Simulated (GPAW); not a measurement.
# O K ELNES/XANES of MgCr2O4 (Fd-3m) from DFT

What does one-electron theory with a core hole give for the O K edge of MgCr2O4 (Fd-3m)?

Calculated with GPAW 26.7.0; X-ray absorption from dipole matrix elements to empty bands, plane-wave PAW LDA+U.

## 1. The starting structure

It takes space group Fd-3m (No. 227, cubic). The conventional cell has a = 8.329 Å, b = 8.329 Å, c = 8.329 Å, α = 90.00°, β = 90.00°, γ = 90.00°. Nearest to Cr lie 6 O at 1.99 Å. Nearest to Mg lie 4 O at 1.97 Å. Nearest to O lie 1 Mg at 1.97 Å and 3 Cr at 1.99 Å. Farther neighbours and most contacts between anions are not listed.

## 2. Ground state of the crystal

A plain self-consistent run shows whether there is a gap and which moments survive; both decide the set-up of the core-hole run.

Input file scf.py:

```python
import numpy as np
from ase import Atoms
from ase.parallel import parprint, paropen
from gpaw import GPAW, PW, FermiDirac, Mixer, MixerDif, setup_paths
from gpaw.test import gen
setup_paths.insert(0, '.')
gen('O', name='nch1s', xcname='LDA', corehole=(1, 0, 0), write_xml=True)
from gpaw.mpi import world
world.barrier()

atoms = Atoms('Cr4Mg2O8',
    cell=[[0, 4.1644, 4.1644],
     [4.1644, 0, 4.1644],
     [4.1644, 4.1644, 0]],
    scaled_positions=[[0.125, 0.625, 0.125],
     [0.125, 0.125, 0.625],
     [0.625, 0.125, 0.125],
     [0.125, 0.125, 0.125],
     [0.75, 0.75, 0.75],
     [0.5, 0.5, 0.5],
     [0.886285, 0.886285, 0.341145],
     [0.363715, 0.908855, 0.363715],
     [0.886285, 0.886285, 0.886285],
     [0.908855, 0.363715, 0.363715],
     [0.886285, 0.341145, 0.886285],
     [0.363715, 0.363715, 0.908855],
     [0.341145, 0.886285, 0.886285],
     [0.363715, 0.363715, 0.363715]],
    magmoms=[3.0, -3.0, 3.0, -3.0, 0.0, 0.0, 0.0, 0.0, 0.0, 0.0, 0.0, 0.0, 0.0, 0.0],
    pbc=True)
atoms.calc = calc = GPAW(legacy_gpaw=True, mode=PW(500), xc='LDA', setups={'Cr': ':d,3', 6: 'nch1s'},
    kpts={'size': (5, 5, 5), 'gamma': True}, occupations=FermiDirac(0.05),
    charge=0, mixer=MixerDif(0.05, 8, 50), maxiter=150,
    convergence={'density': 0.0001}, txt='scf.txt')
energy = atoms.get_potential_energy() + calc.get_reference_energy()
ef = calc.get_fermi_level()
out = dict(energy=energy, fermi=ef, forces=atoms.get_forces().tolist(), magmoms=atoms.get_magnetic_moments().tolist())
parprint(f'all-electron energy {energy:.4f} eV, Fermi level {ef:.4f} eV')
ev = np.array([[calc.get_eigenvalues(k, s) for k in range(len(calc.get_ibz_k_points()))] for s in range(calc.get_number_of_spins())])
out['homo'], out['lumo'], out['counts'] = ev[ev < ef].max(), ev[ev > ef].min(), sorted(set((ev < ef).sum((0, 2)).tolist()))
out['filled'] = (ev[:, 0] < ef).sum(1).tolist()
import json
with paropen('out.json', 'w') as f:
    json.dump(out, f)
```

On the command line:

```bash
> OMP_NUM_THREADS=1 mpirun -n 4 gpaw python scf.py
```

Numbers of over 12 decimals in the logs are rounded to 6 here.

The log of the run:

```text
Input parameters:
  convergence: {density: 0.0001}
  kpts: {gamma: True,
         size: (5, 5, 5)}
  maxiter: 150
  mixer: {backend: pulay,
          beta: 0.05,
          method: difference,
          nmaxold: 8,
          weight: 50}
  mode: {ecut: 500.0,
         name: pw}
  occupations: {fixmagmom: False,
                name: fermi-dirac,
                width: 0.05}
  setups: {6: nch1s,
           Cr: :d,3}

Initialize ...

[... PAW data sets ...]

Reference energy: -141184.458027  # eV

Spin-polarized calculation.
Initial magnetic moment: 0.000000

[... convergence settings ...]
Symmetries present (total): 2
  [... symmetry matrices ...]

125 k-points: 5 x 5 x 5 Monkhorst-Pack grid
39 k-points in the irreducible part of the Brillouin zone
       k-points in crystal coordinates                weights
   0:     0.00000000    0.00000000    0.00000000          1/125
   1:     0.00000000    0.00000000    0.20000000          2/125
   2:     0.00000000    0.00000000    0.40000000          2/125
   3:     0.20000000   -0.20000000    0.00000000          2/125
   4:     0.20000000   -0.20000000    0.20000000          4/125
   5:     0.20000000   -0.20000000    0.40000000          4/125
   6:     0.20000000    0.00000000   -0.40000000          4/125
   7:     0.20000000    0.00000000   -0.20000000          4/125
   8:     0.20000000    0.00000000    0.00000000          4/125
   9:     0.20000000    0.00000000    0.20000000          4/125
          ...
  38:     0.40000000    0.40000000    0.40000000          2/125

Wave functions: Plane wave expansion
  Cutoff energy: 500.000 eV
  Number of coefficients (min, max): 3639, 3695
  Pulay-stress correction: 0.000000 eV/Ang^3 (de/decut=0.000000)
  Using FFTW library
  Wavefunction extrapolation:
    Improved wavefunction reuse through dual PAW basis

Occupation numbers: Fermi-Dirac:
  width: 0.0500  # eV

Eigensolver
   Davidson(niter=2)

Densities:
  Coarse grid: 32*32*32 grid
  Fine grid: 64*64*64 grid
  Total Charge: 0.000000

Density mixing:
  Method: difference
  Backend: pulay
  Linear mixing parameter: 0.05
  old densities: 8
  Width of damping distribution: 1.1
  Damping of long wavelength oscillations: 50

[... Hamiltonian set-up ...]
Number of atoms: 14
Number of atomic orbitals: 84
Number of bands in calculation: 60
Number of valence electrons: 92
Bands to converge: occupied

... initialized

Initializing position-dependent things.

Density initialized from atomic densities
Creating initial wave functions:
  60 bands from LCAO basis set

                          O
                   O
                       Mg
                     O
              O          O
                  O
                Mg  O
        Cr
             O
            Cr
             Cr
       Cr

Atomic positions and initial magnetic moments

Positions:
   0 Cr     3.123300    1.041100    3.123300    ( 0.0000,  0.0000,  3.0000)
   1 Cr     3.123300    3.123300    1.041100    ( 0.0000,  0.0000, -3.0000)
   2 Cr     1.041100    3.123300    3.123300    ( 0.0000,  0.0000,  3.0000)
   3 Cr     1.041100    1.041100    1.041100    ( 0.0000,  0.0000, -3.0000)
   4 Mg     6.246600    6.246600    6.246600    ( 0.0000,  0.0000,  0.0000)
   5 Mg     4.164400    4.164400    4.164400    ( 0.0000,  0.0000,  0.0000)
   6 O      5.111509    5.111509    7.381691    ( 0.0000,  0.0000,  0.0000)
[...]
11 O      5.299491    5.299491    3.029309    ( 0.0000,  0.0000,  0.0000)
  12 O      7.381691    5.111509    5.111509    ( 0.0000,  0.0000,  0.0000)
  13 O      3.029309    3.029309    3.029309    ( 0.0000,  0.0000,  0.0000)

Unit cell:
           periodic     x           y           z      points  spacing
  1. axis:    yes    0.000000    4.164400    4.164400    32     0.1503
  2. axis:    yes    4.164400    0.000000    4.164400    32     0.1503
[...]
iter:  15  -117.304251c  -4.15  -3.19    -0.0000
iter:  16  -117.304112c  -4.02  -3.24    -0.0000
iter:  17  -117.304227c  -4.40  -3.70    -0.0000
[...]
iter:  30  -117.304474c  -5.77  -4.02c   -0.0000
[...]
iter:  34  -117.304502c  -5.83  -3.91    -0.0000
iter:  35  -117.304484c  -6.42  -3.67    -0.0000
iter:  36  -117.304469c  -5.90  -3.77    -0.0000
iter:  37  -117.304466c  -6.22  -4.02c   -0.0000
iter:  38  -117.304466c  -6.81  -4.27c   -0.0000
iter:  39  -117.304468c  -6.39  -4.32c   -0.0000
iter:  40  -117.304466c  -6.35  -4.24c   -0.0000
iter:  41  -117.304466c  -7.21  -4.69c   -0.0000
iter:  42  -117.304466c  -7.43c -5.00c   -0.0000

Converged after 42 iterations.

Dipole moment: (-4.597311, -4.597311, -4.597310) |e|*Ang

Total magnetic moment: (0.000000, 0.000000, -0.000000)
Local magnetic moments:
   0 Cr ( 0.000000,  0.000000,  2.799358)
   1 Cr ( 0.000000,  0.000000, -2.799357)
   2 Cr ( 0.000000,  0.000000,  2.799358)
   3 Cr ( 0.000000,  0.000000, -2.799362)
   4 Mg ( 0.000000,  0.000000, -0.000000)
   5 Mg ( 0.000000,  0.000000, -0.000000)
   6 O  ( 0.000000,  0.000000, -0.002998)
   7 O  ( 0.000000,  0.000000,  0.002998)
   8 O  ( 0.000000,  0.000000, -0.002998)
   9 O  ( 0.000000,  0.000000,  0.002998)
  10 O  ( 0.000000,  0.000000,  0.002998)
  11 O  ( 0.000000,  0.000000, -0.002998)
  12 O  ( 0.000000,  0.000000,  0.002998)
  13 O  ( 0.000000,  0.000000, -0.002998)

Energy contributions relative to reference atoms: (reference = -141184.458027)

Kinetic:        +34.959796
Potential:      -50.122298
External:        +0.000000
XC:            -102.695061
Entropy (-ST):   -0.000000
Local:           +0.553097
SIC:             +0.000000
--------------------------
Free energy:   -117.304466
Extrapolated:  -117.304466

Spin contamination: 6.266280 electrons
Showing only first 2 kpts
                      Up                     Down
 Kpt  Band  Eigenvalues  Occupancy  Eigenvalues  Occupancy
  0    44      4.26624    1.00000      4.26623    1.00000
  0    45      4.42719    1.00000      4.42719    1.00000
  0    46      9.05348    0.00000      9.05348    0.00000
  0    47      9.14860    0.00000      9.14860    0.00000

  1    44      4.41513    1.00000      4.49454    1.00000
  1    45      4.59371    1.00000      4.57149    1.00000
  1    46      9.11273    0.00000      8.98469    0.00000
  1    47      9.13130    0.00000      9.15099    0.00000

Fermi level: 6.86784

Gap: 3.244 eV
Transition (v -> c):
  (s=0, k=36, n=45, [0.40, 0.40, 0.00]) -> (s=1, k=36, n=46, [0.40, 0.40, 0.00])
No difference between direct/indirect transitions

Forces in eV/Ang:
  0 Cr   -0.00000    0.00000    0.00000
  1 Cr    0.00000    0.00000    0.00000
  2 Cr    0.00000   -0.00000    0.00000
  3 Cr    0.00000    0.00000    0.00000
  4 Mg   -0.00004   -0.00004   -0.00004
  5 Mg    0.00004    0.00004    0.00004
  6 O     0.01105    0.01105   -0.07110
[...]
11 O    -0.01105   -0.01105    0.07110
 12 O    -0.01099    0.01106    0.07116
 13 O     0.01119    0.01119    0.07130
Scalar-relativistic atomic LDA calculation for O (Oxygen, Z=8)
Core hole in 1s state (1s occupation: 2.0)
300 radial gridpoints.
|------------------------------------------------|
|------------------------------------------------|
[... the atom generator's iteration count ...]

Energy contributions:
-------------------------
Kinetic:      +74.266897
XC:            -7.772280
Potential:   -141.018865
-------------------------
Total:        -74.524248

state      eigenvalue         ekin         rmax
-----------------------------------------------
1s^2.0 :   -18.772897    28.821965        0.130
2s^2.0 :    -0.872866     3.204810        0.874
2p^4.0 :    -0.337925     2.553337        0.813
-----------------------------------------------
(units: Bohr and Hartree)

Generating PAW setup
Kinetic energy of the core from tauc = 57.689706
Cutoffs:
rc(s)=1.300
rc(p)=1.130
rc(d)=1.170
rc(vbar)=1.300
rc(comp)=1.260
rc(nct)=1.300

Kinetic energy of the core states: 57.643930
Charge: 0.0
Core electrons: 2.0
Valence electrons: 6.0
Pseudo-core charge: 0.000776
Shape function alpha=6.299
Pseudo-electron charge 5.666261
state    eigenvalue         norm
--------------------------------
2s(2) :    -0.872866     1.079797
*s    :     0.127134
2p(4) :    -0.337925     0.876472
*p    :     0.662075
*d    :     0.000000
--------------------------------

Diagonalizing with gridspacing h=0.050

state   all-electron     PAW
-------------------------------
2s:      -0.872866    -0.873954
2p:      -0.337925    -0.341740
*d:                    0.050276
*f:                    0.077289
-------------------------------
all-electron energy -141301.7625 eV, Fermi level 6.8678 eV
```

The job ended after 4.1 min (4 MPI ranks of Arm Neoverse V2, shared host; peak memory 0.49 GiB; 16 min of CPU time).

The mesh shows a gap of 3.24 eV, so the hole is first treated in a charged cell, without the excited electron.

Site moments (μB): 2.80, -2.80, 2.80, -2.80, 0.00, 0.00, 0.00, 0.00, 0.00, 0.00, 0.00, 0.00, 0.00, 0.00.

## 3. Spectrum without a core hole, O atom 7

This cheap baseline ignores the attraction of the hole: it shows the absorber's empty states as they are in the ground state. The data set with a hole of occupation 0 only carries the core orbital.

The absorber has 1 Mg at 1.97 Å and 3 Cr at 1.99 Å (distorted tetrahedral, site symmetry 3m).

Input file xas.py:

```python
import numpy as np
from ase import Atoms
from ase.parallel import parprint, paropen
from gpaw import GPAW, PW, FermiDirac, Mixer, MixerDif, setup_paths
from gpaw.test import gen
setup_paths.insert(0, '.')
gen('O', name='nch1s', xcname='LDA', corehole=(1, 0, 0), write_xml=True)
from gpaw.mpi import world
world.barrier()

atoms = Atoms('Cr4Mg2O8',
    cell=[[0, 4.1644, 4.1644],
     [4.1644, 0, 4.1644],
     [4.1644, 4.1644, 0]],
    scaled_positions=[[0.125, 0.625, 0.125],
     [0.125, 0.125, 0.625],
     [0.625, 0.125, 0.125],
     [0.125, 0.125, 0.125],
     [0.75, 0.75, 0.75],
     [0.5, 0.5, 0.5],
     [0.886285, 0.886285, 0.341145],
     [0.363715, 0.908855, 0.363715],
     [0.886285, 0.886285, 0.886285],
     [0.908855, 0.363715, 0.363715],
     [0.886285, 0.341145, 0.886285],
     [0.363715, 0.363715, 0.908855],
     [0.341145, 0.886285, 0.886285],
     [0.363715, 0.363715, 0.363715]],
    magmoms=[3.0, -3.0, 3.0, -3.0, 0.0, 0.0, 0.0, 0.0, 0.0, 0.0, 0.0, 0.0, 0.0, 0.0],
    pbc=True)
atoms.calc = calc = GPAW(legacy_gpaw=True, mode=PW(500), xc='LDA', setups={'Cr': ':d,3', 6: 'nch1s'},
    kpts={'size': (5, 5, 5), 'gamma': True}, occupations=FermiDirac(0.02),
    charge=0, mixer=MixerDif(0.05, 8, 50), maxiter=150,
    convergence={'density': 0.0001}, txt='scf.txt')
energy = atoms.get_potential_energy() + calc.get_reference_energy()
ef = calc.get_fermi_level()
out = dict(energy=energy, fermi=ef, forces=atoms.get_forces().tolist(), magmoms=atoms.get_magnetic_moments().tolist())
parprint(f'all-electron energy {energy:.4f} eV, Fermi level {ef:.4f} eV')
ev = np.array([[calc.get_eigenvalues(k, s) for k in range(len(calc.get_ibz_k_points()))] for s in range(calc.get_number_of_spins())])
out['homo'], out['lumo'], out['counts'] = ev[ev < ef].max(), ev[ev > ef].min(), sorted(set((ev < ef).sum((0, 2)).tolist()))
out['filled'] = (ev[:, 0] < ef).sum(1).tolist()

from ase.units import Ha
from gpaw.xas import dipole_matrix_elements
nb = int(calc.get_number_of_electrons() / 2) + 109
top, nb = nb, nb + 8 + nb // 12
nscf = calc.fixed_density(kpts={'size': (5, 5, 5), 'gamma': True}, nbands=nb,
    convergence={'bands': top, 'eigenstates': 1e-5}, maxiter=60, txt='nscf.txt')
cell = atoms.cell.array
ops = [cell.T @ U.T @ np.linalg.inv(cell.T) for U in nscf.wfs.kd.symmetry.op_scc]
filled = [46, 46]  # bands filled in the ground state, by spin
E = np.arange(-25, 34, 0.1)
fwhm = np.interp(E, [4, 25], [0.9, 3.5])
Y, X, zero, highest = 0, 0, 1e9, 1e9
for spin in range(nscf.get_number_of_spins()):
    wfs = nscf.wfs
    A = dipole_matrix_elements(wfs.setups[6])
    eps = np.zeros((wfs.kd.nibzkpts, nb))
    d = np.zeros((3, A.shape[1], wfs.kd.nibzkpts, nb), complex)
    for kpt in wfs.kpt_u:
        if kpt.s == spin and 6 in kpt.P_ani:
            eps[kpt.k] = kpt.eps_n * Ha
            d[:, :, kpt.k] = (kpt.weight * wfs.nspins / 2) ** 0.5 * np.inner(A, kpt.P_ani[6])
    world.sum(eps)
    world.sum(d)
    T = np.einsum('amkn,bmkn->abkn', d, d.conj()).real
    T = sum(np.einsum('ai,ijkn,bj->abkn', R, T, R) for R in ops) / len(ops)
    empty = np.ones_like(eps, bool) & (np.arange(nb) >= filled[spin])
    zero, highest = min(zero, eps[empty].min()), min(highest, eps[:, top - 1].min())
    lines = [(eps, T, empty)] if spin == 0 else lines + [(eps, T, empty)]
for eps, T, empty in lines:
    f = np.einsum('aakn->akn', T).reshape(3, -1)
    x = eps.ravel() - zero
    w = np.interp(x, E, fwhm) / 2.35482
    g = np.exp(-0.5 * ((E[:, None] - x) / w) ** 2) / (w * (2 * np.pi) ** 0.5)
    Y = Y + (f * empty.ravel()) @ g.T
    X = X + (f * ~empty.ravel()) @ g.T
out.update(E=E.round(2).tolist(), xas=Y.tolist(), xes=X.tolist(), zero=zero, valid=highest - zero, nk=len(eps), nb=nb)
for i in range(0, len(E), 10):
    parprint(f'{E[i]:7.2f}', *(f'{v:10.3e}' for v in Y[:, i]))
import json
with paropen('out.json', 'w') as f:
    json.dump(out, f)
```

On the command line:

```bash
> OMP_NUM_THREADS=1 mpirun -n 4 gpaw python xas.py
```

The log of the run:

```text
Input parameters:
  convergence: {density: 0.0001}
  kpts: {gamma: True,
         size: (5, 5, 5)}
  maxiter: 150
  mixer: {backend: pulay,
          beta: 0.05,
          method: difference,
          nmaxold: 8,
          weight: 50}
  mode: {ecut: 500.0,
         name: pw}
  occupations: {fixmagmom: False,
                name: fermi-dirac,
                width: 0.02}
  setups: {6: nch1s,
           Cr: :d,3}

[...]
2s:      -0.872866    -0.873954
2p:      -0.337925    -0.341740
*d:                    0.050276
*f:                    0.077289
-------------------------------
all-electron energy -141301.7625 eV, Fermi level 6.2116 eV
 -25.00 1.002e-251 1.002e-251 9.518e-252
 -24.00 5.642e-242 5.642e-242 5.375e-242
 -23.00 2.024e-232 2.024e-232 1.933e-232
 -22.00 4.627e-223 4.627e-223 4.430e-223
[...]
32.00  1.477e-04  1.477e-04  1.476e-04
  33.00  1.547e-04  1.547e-04  1.547e-04
[key lines of the parts left out:]
Converged after 42 iterations.
Dipole moment: (-4.597283, -4.597283, -4.597282) |e|*Ang
Free energy:   -117.304466
Fermi level: 6.21164
```

Run time: 8.3 min. Hardware: 4 MPI ranks; peak memory 0.89 GiB.

The O K spectrum, O atom 7, no core hole (energy from the lowest empty level; intensity scaled to a mean of 1 over the first 20 eV):

| E (eV) | intensity |
| --- | --- |
| -2.0 | 0.00 |
| -1.5 | 0.00 |
| -1.0 | 0.00 |
| -0.5 | 0.03 |
| 0.0 | 0.34 |
| 0.5 | 1.18 |
| 1.0 | 1.58 |
| 1.5 | 1.38 |
| 2.0 | 1.30 |
| 2.5 | 1.16 |
| 3.0 | 1.27 |
| 3.5 | 0.69 |
| 4.0 | 0.65 |
| 4.5 | 1.08 |
| 5.0 | 1.43 |
| 5.5 | 1.13 |
| 6.0 | 0.52 |
| 6.5 | 0.35 |
| 7.0 | 0.51 |
| 7.5 | 0.73 |
| 8.0 | 0.87 |
| 8.5 | 1.05 |
| 9.0 | 1.40 |
| 9.5 | 1.75 |
| 10.0 | 1.85 |
| 10.5 | 1.73 |
| 11.0 | 1.55 |
| 11.5 | 1.36 |
| 12.0 | 1.19 |
| 12.5 | 1.03 |
| 13.0 | 0.88 |
| 13.5 | 0.76 |
| 14.0 | 0.69 |
| 14.5 | 0.69 |
| 15.0 | 0.73 |
| 15.5 | 0.78 |
| 16.0 | 0.84 |
| 16.5 | 0.89 |
| 17.0 | 0.91 |
| 17.5 | 0.87 |
| 18.0 | 0.79 |
| 18.5 | 0.69 |
| 19.0 | 0.60 |
| 19.5 | 0.54 |
| 20.0 | 0.53 |
| 20.5 | 0.54 |
| 21.0 | 0.56 |
| 21.5 | 0.60 |
| 22.0 | 0.63 |
| 22.5 | 0.65 |
| 23.0 | 0.65 |
| 23.5 | 0.64 |
| 24.0 | 0.62 |
| 24.5 | 0.60 |
| 25.0 | 0.57 |
| 25.5 | 0.55 |
| 26.0 | 0.53 |
| 26.5 | 0.53 |
| 27.0 | 0.53 |
| 27.5 | 0.54 |
| 28.0 | 0.56 |
| 28.5 | 0.58 |
| 29.0 | 0.61 |
| 29.5 | 0.64 |
| 30.0 | 0.67 |

Main maxima below 24 eV (height): 0.9 eV (1.60), 2.9 eV (1.30), 5.1 eV (1.43), 9.9 eV (1.86), 16.9 eV (0.91) and 22.9 eV (0.65). A K edge sees empty p states; the first features are O p mixed into the empty d states of the Cr neighbours, and the broad ones above probably into the cations' higher empty bands.

The same matrix elements for filled bands give the O K emission of O atom 7 (ground-state approximation; energy from the lowest empty level, largest value 1):

| E (eV) | emission |
| --- | --- |
| -24.00 | 0.00 |
| -23.25 | 0.00 |
| -22.50 | 0.00 |
| -21.75 | 0.00 |
| -21.00 | 0.00 |
| -20.25 | 0.00 |
| -19.50 | 0.00 |
| -18.75 | 0.00 |
| -18.00 | 0.00 |
| -17.25 | 0.00 |
| -16.50 | 0.00 |
| -15.75 | 0.00 |
| -15.00 | 0.00 |
| -14.25 | 0.00 |
| -13.50 | 0.00 |
| -12.75 | 0.00 |
| -12.00 | 0.00 |
| -11.25 | 0.00 |
| -10.50 | 0.00 |
| -9.75 | 0.02 |
| -9.00 | 0.13 |
| -8.25 | 0.38 |
| -7.50 | 0.54 |
| -6.75 | 0.66 |
| -6.00 | 1.00 |
| -5.25 | 0.74 |
| -4.50 | 0.56 |
| -3.75 | 0.41 |
| -3.00 | 0.06 |
| -2.25 | 0.00 |
| -1.50 | 0.00 |
| -0.75 | 0.00 |
| 0.00 | 0.00 |
| 0.75 | 0.00 |
| 1.50 | 0.00 |
| 2.25 | 0.00 |
| 3.00 | 0.00 |

Emission maxima: -6.0 eV (1.00).

## 4. Cell without a hole, the energy reference

The photon energy needs a difference of total energies, so the cell and mesh of the coming hole run are first run without a hole.

Changes to scf.py since step 2:

```diff
@@ -31,3 +31,3 @@
 atoms.calc = calc = GPAW(legacy_gpaw=True, mode=PW(500), xc='LDA', setups={'Cr': ':d,3', 6: 'nch1s'},
-    kpts={'size': (5, 5, 5), 'gamma': True}, occupations=FermiDirac(0.05),
+    kpts={'size': (4, 4, 4), 'gamma': True}, occupations=FermiDirac(0.02),
     charge=0, mixer=MixerDif(0.05, 8, 50), maxiter=150,
```

On the command line:

```bash
> OMP_NUM_THREADS=1 mpirun -n 4 gpaw python scf.py
```

The log of the run:

```text
Input parameters:
  convergence: {density: 0.0001}
  kpts: {gamma: True,
         size: (4, 4, 4)}
  maxiter: 150
  mixer: {backend: pulay,
          beta: 0.05,
          method: difference,
          nmaxold: 8,
          weight: 50}
  mode: {ecut: 500.0,
         name: pw}
  occupations: {fixmagmom: False,
                name: fermi-dirac,
                width: 0.02}
  setups: {6: nch1s,
           Cr: :d,3}

[...]
2s(2) :    -0.872866     1.079797
*s    :     0.127134
2p(4) :    -0.337925     0.876472
*p    :     0.662075
*d    :     0.000000
--------------------------------

Diagonalizing with gridspacing h=0.050

state   all-electron     PAW
-------------------------------
2s:      -0.872866    -0.873954
2p:      -0.337925    -0.341740
*d:                    0.050276
*f:                    0.077289
-------------------------------
all-electron energy -141301.7606 eV, Fermi level 6.2471 eV
[key lines of the parts left out:]
Converged after 41 iterations.
Dipole moment: (-4.597265, -4.597265, -4.597264) |e|*Ang
Free energy:   -117.302546
Fermi level: 6.24713
```

Wall time 2.6 min (4 MPI ranks); peak memory 0.46 GiB.

Reference energy: -141301.761 eV with the cores included.

(Part 1 of 2 ends here.)

[Banner, clock and machine lines of the logs are left out without a mark of their own.]

[Logs are printed without paths, hosts, clocks, repeated set-up lines and the standing remarks that a program may print on its own settings, such as how far it seeks lower states.]

[Hosts, paths, dates, database ids (printed as entryN), source tags and the programs' standing remarks are cut or masked in the printed files.]

[Lists of maxima count a maximum above −3 eV only where it reaches 4 % of the highest in the window and stands out from its surroundings by 2 % of it (1.5 % where it reaches 55 %); shoulders and weaker maxima are passed over, and of the rest the first, up to two pre-edge ones and the few strongest are named.]
